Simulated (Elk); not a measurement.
# HfMoC2: what the settings do to the optical spectrum

How far do the settings move the optical read-outs of HfMoC2?

Calculated with Elk 11.2.3 (patched build); DFT, PBEsol, all-electron APW+lo, Dirac cores, scalar-relativistic bands, independent-particle optical response without local fields.

This is a report of a sequence of runs, with most program output left out.

### Step 1. The starting structure

It takes space group P4/mmm (No. 123, tetragonal). Conventional cell: a = 3.191 Å, b = 3.191 Å, c = 4.485 Å, α = 90.00°, β = 90.00°, γ = 90.00°. Nearest to Hf lie 6 C at 2.24 to 2.26 Å. Nearest to Mo lie 6 C at 2.24 to 2.26 Å. C has 2 Mo at 2.24 Å and 4 Hf at 2.26 Å nearest. Nearest to C lie 2 Hf at 2.24 Å and 4 Mo at 2.26 Å. Farther neighbours are not listed.

Structure file:

```cif
data_structure
_symmetry_space_group_name_H-M 'P4/mmm'
_symmetry_Int_Tables_number 123
_cell_length_a 3.1914
_cell_length_b 3.1914
_cell_length_c 4.4852
_cell_angle_alpha 90.000
_cell_angle_beta 90.000
_cell_angle_gamma 90.000
_cell_volume 45.68
loop_
_atom_site_label
_atom_site_type_symbol
_atom_site_symmetry_multiplicity
_atom_site_Wyckoff_symbol
_atom_site_fract_x
_atom_site_fract_y
_atom_site_fract_z
_atom_site_occupancy
Hf1 Hf 1 a 0.00000 0.00000 0.00000 1
Mo1 Mo 1 d 0.50000 0.50000 0.50000 1
C1 C 1 c 0.50000 0.50000 0.00000 1
C2 C 1 b 0.00000 0.00000 0.50000 1
```

### Step 2. Ground state

First the ground state: is it a metal or has it a gap?

This step: DFT, PBEsol, all-electron APW+lo, Dirac cores, scalar-relativistic bands, ground state (Elk 11.2.3 (patched build)).

elk.in reads:

```
tasks
  0
  120

xctype
  22

nempty
  14

lorbcnd
  .true.

rgkmax
  7.0

swidth
  0.0018375

maxscl
  100

epsengy
  1e-05

sppath
  './'

avec
  6.0309154178 0.0000000000 0.0000000000
  0.0000000000 6.0309154178 0.0000000000
  0.0000000000 0.0000000000 8.4757315840

atoms
  3
  'Hf.in'
  1
  0.0000000000 0.0000000000 0.0000000000   0.000 0.000 0.000
  'Mo.in'
  1
  0.5000000000 0.5000000000 0.5000000000   0.000 0.000 0.000
  'C.in'
  2
  0.5000000000 0.5000000000 0.0000000000   0.000 0.000 0.000
  0.0000000000 0.0000000000 0.5000000000   0.000 0.000 0.000

ngridk
  8 8 6

vkloff
  0.5000 0.5000 0.5000
```

Run with:

```console
$ OMP_NUM_THREADS=2 elk
```

Wall time 37 s (2 threads of Arm Neoverse V2, shared host); peak memory 0.12 GiB; 70 s of CPU time.

This step gave:

```
total energy           : -19217 Ha
Fermi energy           : 12.40 eV
DOS at the Fermi level : 2.171 states/eV/cell
```

There are states at the Fermi level within the smearing, so the occupations stay smeared and the carriers get a Drude term.

### Step 3. Independent particles

The spectrum is a sum over vertical transitions between filled and empty bands at the fixed density, so many empty bands are needed.

This step: DFT, PBEsol, all-electron APW+lo, Dirac cores, scalar-relativistic bands, independent-particle optical response without local fields (Elk 11.2.3 (patched build)).

elk.in: that of step 2 with these lines changed.

```diff
@@ -1,4 +1,10 @@
 tasks
-  0
-  120
+  121
+
+optcomp
+  1 1
+  3 3
+
+intraband
+  .true.
 
@@ -17,9 +23,7 @@
 swidth
-  0.0018375
+  0.0110248
 
-maxscl
-  100
-
-epsengy
-  1e-05
+wplot
+  400 100 0
+  0.0 0.55124
```

Run with:

```console
$ OMP_NUM_THREADS=2 elk
```

It took 7.9 s on 2 threads; peak memory 0.03 GiB.

Read-outs, printed or worked out from the files:

- Drude plasma energy, first axis: 5.403 eV

Sum at mesh points, not converged in k. The Im ε by photon energy; read off at these points:

```csv
photon energy (eV),E ∥ x,E ∥ z
0.50,65.1,96.3
1.00,21.6,20.7
1.50,21.8,11.3
2.00,17.5,9.73
2.50,12.9,11.3
3.00,10.6,13.2
3.41,10.4,14.2
3.50,10.00,13.9
4.00,11.5,13.6
4.24,12.5,14.1
4.50,11.8,13.6
5.00,11.0,10.1
5.50,10.1,8.77
6.00,8.95,7.03
6.50,8.11,6.32
7.00,7.81,6.33
7.50,6.78,5.90
8.00,6.89,8.43
8.14,6.57,8.60
8.50,6.06,7.08
9.00,5.37,4.66
9.50,4.70,3.79
10.00,4.19,3.27
10.50,3.51,3.29
11.00,3.82,3.75
11.50,4.24,5.22
12.00,3.68,5.14
12.50,3.12,3.38
13.00,3.04,2.74
13.50,2.59,2.18
14.00,2.23,2.08
14.50,2.01,1.91
```

The Im ε (E ∥ x) has a distinct peak at 4.24 eV. 

### Step 4. One more variant

In this try the input is made faulty on purpose, to show what that does.

elk.in: that of step 3 with these lines changed.

```diff
@@ -4,4 +4,3 @@
 optcomp
-  1 1
-  3 3
+  1 4
```

Run with:

```console
$ OMP_NUM_THREADS=2 elk
```

Wall time 0.01 s (2 threads); peak memory 0.04 GiB.

The run ended with an error.

The program's message: “Error(readinput): invalid optcomp : 1 4 1”

The fault put into the input: a tensor index that doesn't exist.

The base run's input doesn't have this fault.

### Step 5. Ground state for the next step

The next step needs wave functions with its own mesh, basis or number of states, so the ground state is restarted with them.

This step: DFT, PBEsol, all-electron APW+lo, Dirac cores, scalar-relativistic bands, ground state (Elk 11.2.3 (patched build)).

elk.in: that of step 4 with these lines changed.

```diff
@@ -1,9 +1,4 @@
 tasks
-  121
-
-optcomp
-  1 4
-
-intraband
-  .true.
+  1
+  120
 
@@ -13,3 +8,3 @@
 nempty
-  14
+  24
 
@@ -22,7 +17,9 @@
 swidth
-  0.0110248
+  0.0018375
 
-wplot
-  400 100 0
-  0.0 0.55124
+maxscl
+  100
+
+epsengy
+  1e-05
```

Run with:

```console
$ OMP_NUM_THREADS=2 elk
```

It took 11 s on 2 threads; peak memory 0.15 GiB.

### Step 6. More empty states

How many empty bands does the window need?

This step: DFT, PBEsol, all-electron APW+lo, Dirac cores, scalar-relativistic bands, independent-particle optical response without local fields (Elk 11.2.3 (patched build)).

elk.in: that of step 5 with these lines changed.

```diff
@@ -1,4 +1,10 @@
 tasks
-  1
-  120
+  121
+
+optcomp
+  1 1
+  3 3
+
+intraband
+  .true.
 
@@ -17,9 +23,7 @@
 swidth
-  0.0018375
+  0.0110248
 
-maxscl
-  100
-
-epsengy
-  1e-05
+wplot
+  400 100 0
+  0.0 1.46997
```

Run with:

```console
$ OMP_NUM_THREADS=2 elk
```

Run time: 16 s. Hardware: 2 threads; peak memory 0.04 GiB; 34 s of CPU time.

The runs together, line E ∥ x. The Im ε, E ∥ x by photon energy; read off at these points:

```csv
photon energy (eV),base run,more empty states
0.50,65.1,66.4
1.00,21.6,21.7
1.50,21.8,21.8
2.00,17.5,17.5
2.50,12.9,12.9
3.00,10.6,10.6
3.50,10.00,10.00
4.00,11.5,11.5
4.24,12.5,12.5
4.50,11.8,11.8
5.00,11.0,11.0
5.50,10.1,10.1
6.00,8.95,8.95
6.50,8.11,8.11
7.00,7.81,7.81
7.50,6.78,6.78
8.00,6.89,6.88
8.50,6.06,6.06
9.00,5.37,5.37
9.50,4.70,4.70
10.00,4.19,4.19
10.50,3.51,3.51
11.00,3.82,3.82
11.50,4.24,4.24
12.00,3.68,3.68
12.50,3.12,3.13
13.00,3.04,3.04
13.50,2.59,2.59
14.00,2.23,2.23
14.50,2.01,2.02
```

The Drude plasma energy along the first axis stays at 5.40 eV, in 61 % of the base run's time with the bands' step included (this step alone took 16 s, against 7.9 s). Some of the saving comes from restarting its ground state from the converged density.

### Step 7. What came out

```yaml
drude_plasma_energy_first_axis: 5.40 eV
```

The Drude plasma energy along the first axis changes by under 1 % in “more empty states”. Along x the bare Drude plasma energy is 5.4 eV; Re ε first rises through zero at 1.11 eV, far lower, because interband transitions screen the carriers. Im ε is 21 there, so the loss peak at that energy is weak. The carriers' damping of 0.3 eV is typed, not computed; at 0.8 eV the carriers give 55 % of Im ε along the first axis; the rest comes from the sum over bands, which at low energy also holds close bands and the noise of the mesh. Spin-orbit coupling is left out although heavy atoms are present. In the base run the sum runs over mesh points 0.25 Å⁻¹ apart with no interpolation, so peaks are partly noise of the mesh, and the Drude plasma energy, a sum over the Fermi surface, isn't converged. Besides steps told in other documents, this task had 1 run with a known fault of program or setting; those not told in a step above aren't shown.

[Machine, clock and banner lines and Python warnings are left out of the logs.]

[Logs are printed without paths, hosts, clocks, repeated set-up lines and the standing remarks that a program may print on its own settings, such as how far it seeks lower states.]

[Hosts, paths, dates, database ids (printed as entryN), source tags and the programs' standing remarks are cut or masked in the printed files.]
